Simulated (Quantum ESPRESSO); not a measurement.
# FeBO3: which magnetic order is lowest, part 2 of 2

Aim: find out which collinear order of FeBO3 costs least.

Quantum ESPRESSO 7.5; PBE with U = 4.5 eV on Fe d (ortho-atomic projectors); plane waves with GBRV 1.5 PBE potentials, no spin-orbit coupling.

So far, absolute magnetization (μB): step 2 (run 1, typed as ferro ++) 10.0.

### 4. Start 3: antiferro q=(0,0,1/2) +−+−

The cell is doubled to 20 atoms to hold this order.

Input file pw.in:

```
&CONTROL
  calculation = 'scf'
  prefix = 'pwscf'
  outdir = './tmp'
  pseudo_dir = './pseudo'
  disk_io = 'nowf'
/
&SYSTEM
  ibrav = 0
  celldm(1) = 8
  nat = 20
  ntyp = 4
  ecutwfc = 40
  ecutrho = 280
  nbnd = 96
  occupations = 'smearing'
  smearing = 'fd'
  degauss = 0.00146997
  nspin = 2
  starting_magnetization(1) = 0.25
  starting_magnetization(2) = -0.25
  starting_magnetization(3) = 0
  starting_magnetization(4) = 0
/
&ELECTRONS
  conv_thr = 4d-08
  electron_maxstep = 150
  mixing_beta = 0.3
/
ATOMIC_SPECIES
Fe1    55.8450 fe_pbe_v1.5.uspp.F.UPF
Fe2    55.8450 fe_pbe_v1.5.uspp.F.UPF
B      10.8100 b_pbe_v1.4.uspp.F.UPF
O      15.9990 o_pbe_v1.2.uspp.F.UPF
CELL_PARAMETERS alat
   0.5463670657824    0.3154451724974    1.1411583635084
  -0.5463670657824    0.3154451724974    1.1411583635084
   0.0000000000000   -1.2617806900369    2.2823167270168
ATOMIC_POSITIONS crystal
Fe1     0.0000000000    0.0000000000    0.0000000000
Fe2     0.0000000000    0.0000000000    0.5000000000
Fe1     0.5000000000    0.5000000000    0.2500000000
Fe2     0.5000000000    0.5000000000    0.7500000000
B       0.2500000000    0.2500000000    0.1250000000
B       0.2500000000    0.2500000000    0.6250000000
B       0.7500000000    0.7500000000    0.3750000000
B       0.7500000000    0.7500000000    0.8750000000
O       0.5481000000    0.9519000000    0.1250000000
O       0.5481000000    0.9519000000    0.6250000000
O       0.2500000000    0.5481000000    0.4759500000
O       0.2500000000    0.5481000000    0.9759500000
O       0.9519000000    0.2500000000    0.2740500000
O       0.9519000000    0.2500000000    0.7740500000
O       0.4519000000    0.0481000000    0.3750000000
O       0.4519000000    0.0481000000    0.8750000000
O       0.7500000000    0.4519000000    0.0240500000
O       0.7500000000    0.4519000000    0.5240500000
O       0.0481000000    0.7500000000    0.2259500000
O       0.0481000000    0.7500000000    0.7259500000
K_POINTS automatic
6 6 3 0 0 0
HUBBARD {ortho-atomic}
U Fe1-3d 4.5000
U Fe2-3d 4.5000
```

The run is started by

```console
> OMP_NUM_THREADS=1 mpirun -n 4 pw.x -nk 4 -in pw.in > pw.out
```

It took 10 min on 4 MPI ranks of Intel Xeon at 2.70GHz, shared host; peak memory 1.6 GiB.

Spin moment in the atom's sphere by atom:

```tsv
atom	spin moment in the atom's sphere (μB)
Fe1	4.04
Fe2	-4.04
Fe3	4.04
Fe4	-4.04
B5	0.00
B6	0.00
B7	0.00
B8	0.00
O9	0.13
O10	-0.13
O11	0.00
O12	0.00
O13	0.00
O14	0.00
O15	0.00
O16	0.00
O17	0.11
O18	-0.11
O19	0.11
O20	-0.11
```

Read from the output:

```
smearing term TS       : 6.56e-17 eV
magnetization          : 0 μB
absolute magnetization : 18.81 μB
final state            : antiferromagnetic
```

### 5. Start 4: antiferro +−

Input file pw.in:

```
&CONTROL
  calculation = 'scf'
  prefix = 'pwscf'
  outdir = './tmp'
  pseudo_dir = './pseudo'
  disk_io = 'nowf'
/
&SYSTEM
  ibrav = 0
  celldm(1) = 8
  nat = 10
  ntyp = 4
  ecutwfc = 40
  ecutrho = 280
  nbnd = 50
  occupations = 'smearing'
  smearing = 'fd'
  degauss = 0.00146997
  nspin = 2
  starting_magnetization(1) = 0.25
  starting_magnetization(2) = -0.25
  starting_magnetization(3) = 0
  starting_magnetization(4) = 0
/
&ELECTRONS
  conv_thr = 2d-08
  electron_maxstep = 150
  mixing_beta = 0.3
/
ATOMIC_SPECIES
Fe1    55.8450 fe_pbe_v1.5.uspp.F.UPF
Fe2    55.8450 fe_pbe_v1.5.uspp.F.UPF
B      10.8100 b_pbe_v1.4.uspp.F.UPF
O      15.9990 o_pbe_v1.2.uspp.F.UPF
CELL_PARAMETERS alat
   0.5463670657824    0.3154451724974    1.1411583635084
  -0.5463670657824    0.3154451724974    1.1411583635084
   0.0000000000000   -0.6308903450185    1.1411583635084
ATOMIC_POSITIONS crystal
Fe1     0.0000000000    0.0000000000    0.0000000000
Fe2     0.5000000000    0.5000000000    0.5000000000
B       0.2500000000    0.2500000000    0.2500000000
B       0.7500000000    0.7500000000    0.7500000000
O       0.5481000000    0.9519000000    0.2500000000
O       0.2500000000    0.5481000000    0.9519000000
O       0.9519000000    0.2500000000    0.5481000000
O       0.4519000000    0.0481000000    0.7500000000
O       0.7500000000    0.4519000000    0.0481000000
O       0.0481000000    0.7500000000    0.4519000000
K_POINTS automatic
6 6 6 0 0 0
HUBBARD {ortho-atomic}
U Fe1-3d 4.5000
U Fe2-3d 4.5000
```

Wall time 2.6 min (4 MPI ranks); peak memory 0.78 GiB.

This step gave:

```yaml
smearing_term_ts: 0 eV
magnetization: 0 μB
absolute_magnetization: 8.982 μB
final_state: antiferromagnetic
largest_moment: 4.021 μB
```

### 6. Start 5: antiferro q=(1/2,1/2,1/2) +−+−

This order needs a doubled cell of 20 atoms.

Input file pw.in:

```
&CONTROL
  calculation = 'scf'
  prefix = 'pwscf'
  outdir = './tmp'
  pseudo_dir = './pseudo'
  disk_io = 'nowf'
/
&SYSTEM
  ibrav = 0
  celldm(1) = 8
  nat = 20
  ntyp = 4
  ecutwfc = 40
  ecutrho = 280
  nbnd = 96
  occupations = 'smearing'
  smearing = 'fd'
  degauss = 0.00146997
  nspin = 2
  starting_magnetization(1) = 0.25
  starting_magnetization(2) = -0.25
  starting_magnetization(3) = 0
  starting_magnetization(4) = 0
/
&ELECTRONS
  conv_thr = 4d-08
  electron_maxstep = 150
  mixing_beta = 0.3
/
ATOMIC_SPECIES
Fe1    55.8450 fe_pbe_v1.5.uspp.F.UPF
Fe2    55.8450 fe_pbe_v1.5.uspp.F.UPF
B      10.8100 b_pbe_v1.4.uspp.F.UPF
O      15.9990 o_pbe_v1.2.uspp.F.UPF
CELL_PARAMETERS alat
   1.0927341315649    0.6308903449948    2.2823167270168
   0.0000000000000    0.6308903449948    2.2823167270168
   0.5463670657824   -0.3154451725210    2.2823167270168
ATOMIC_POSITIONS crystal
Fe1     0.0000000000    0.0000000000    0.0000000000
Fe2     0.5000000000    0.0000000000    0.0000000000
Fe1     0.7500000000    0.5000000000    0.5000000000
Fe2     0.2500000000    0.5000000000    0.5000000000
B       0.8750000000    0.2500000000    0.2500000000
B       0.3750000000    0.2500000000    0.2500000000
B       0.6250000000    0.7500000000    0.7500000000
B       0.1250000000    0.7500000000    0.7500000000
O       0.6731000000    0.9519000000    0.2500000000
O       0.1731000000    0.9519000000    0.2500000000
O       0.3750000000    0.5481000000    0.9519000000
O       0.8750000000    0.5481000000    0.9519000000
O       0.0769000000    0.2500000000    0.5481000000
O       0.5769000000    0.2500000000    0.5481000000
O       0.8269000000    0.0481000000    0.7500000000
O       0.3269000000    0.0481000000    0.7500000000
O       0.1250000000    0.4519000000    0.0481000000
O       0.6250000000    0.4519000000    0.0481000000
O       0.4231000000    0.7500000000    0.4519000000
O       0.9231000000    0.7500000000    0.4519000000
K_POINTS automatic
3 6 6 0 0 0
HUBBARD {ortho-atomic}
U Fe1-3d 4.5000
U Fe2-3d 4.5000
```

Run time: 16 min. Hardware: 4 MPI ranks; peak memory 2.2 GiB.

Read from the output:

- smearing term TS: 0 eV
- magnetization: 0 μB
- absolute magnetization: 18.92 μB
- final state: antiferromagnetic
- largest moment: 4.044 μB

### 7. Ranking

An order is kept where moments of 0.15 μB or more survive with the typed signs; meshes match where a doubled cell samples the same k points as the first cell.

Orders:

```tsv
start	final state	typed order kept	energy over the lowest (meV a seeded atom)	largest site moment (μB)	net moment (μB a cell of the first run)	mesh matched	CPU time (s)
ferro ++	ferromagnetic	yes	125.7	4.072	10	yes	467.8
antiferro q=(0,1/2,1/2) +--+	antiferromagnetic	yes	73.71	4.049	0	yes	4551
antiferro q=(0,0,1/2) +-+-	antiferromagnetic	yes	56.71	4.042	0	yes	2400
antiferro +-	antiferromagnetic	yes	0	4.021	0	yes	613.6
antiferro q=(1/2,1/2,1/2) +-+-	antiferromagnetic	yes	59.5	4.044	0	yes	3885
```

### 8. Occupations of the corrected shells in the lowest state

Occupations of the Hubbard shells:

```tsv
block	type	shell	spin	electrons	occupation numbers
1	Fe1	3d	up	4.979	0.993 0.993 0.997 0.997 0.998
1	Fe1	3d	down	0.6703	0.056 0.056 0.080 0.239 0.239
2	Fe2	3d	up	0.6703	0.056 0.056 0.080 0.239 0.239
2	Fe2	3d	down	4.979	0.993 0.993 0.997 0.997 0.998
```

### 9. Summary of results

```yaml
lowest_state_found: antiferromagnetic (from antiferro +-)
largest_site_moment: 4.02 μB
next_state_with_moments: antiferromagnetic, 56.7 meV a seeded atom higher
```

**Reading.** This is the lowest of 5 collinear or spinless starts, no proof of the ground state.

[Logs and program files are shortened in this print: banners, set-up blocks, solver, clock and traceback lines can be left out without a mark of their own.]

[Logs are printed without paths, hosts, clocks, repeated set-up lines and the standing remarks that a program may print on its own settings, such as how far it seeks lower states.]

[Hosts, paths, dates, database ids (printed as entryN), source tags and the programs' standing remarks are cut or masked in the printed files.]

[Where a cell is said to come from a database of computed structures, the database is the Materials Project.]
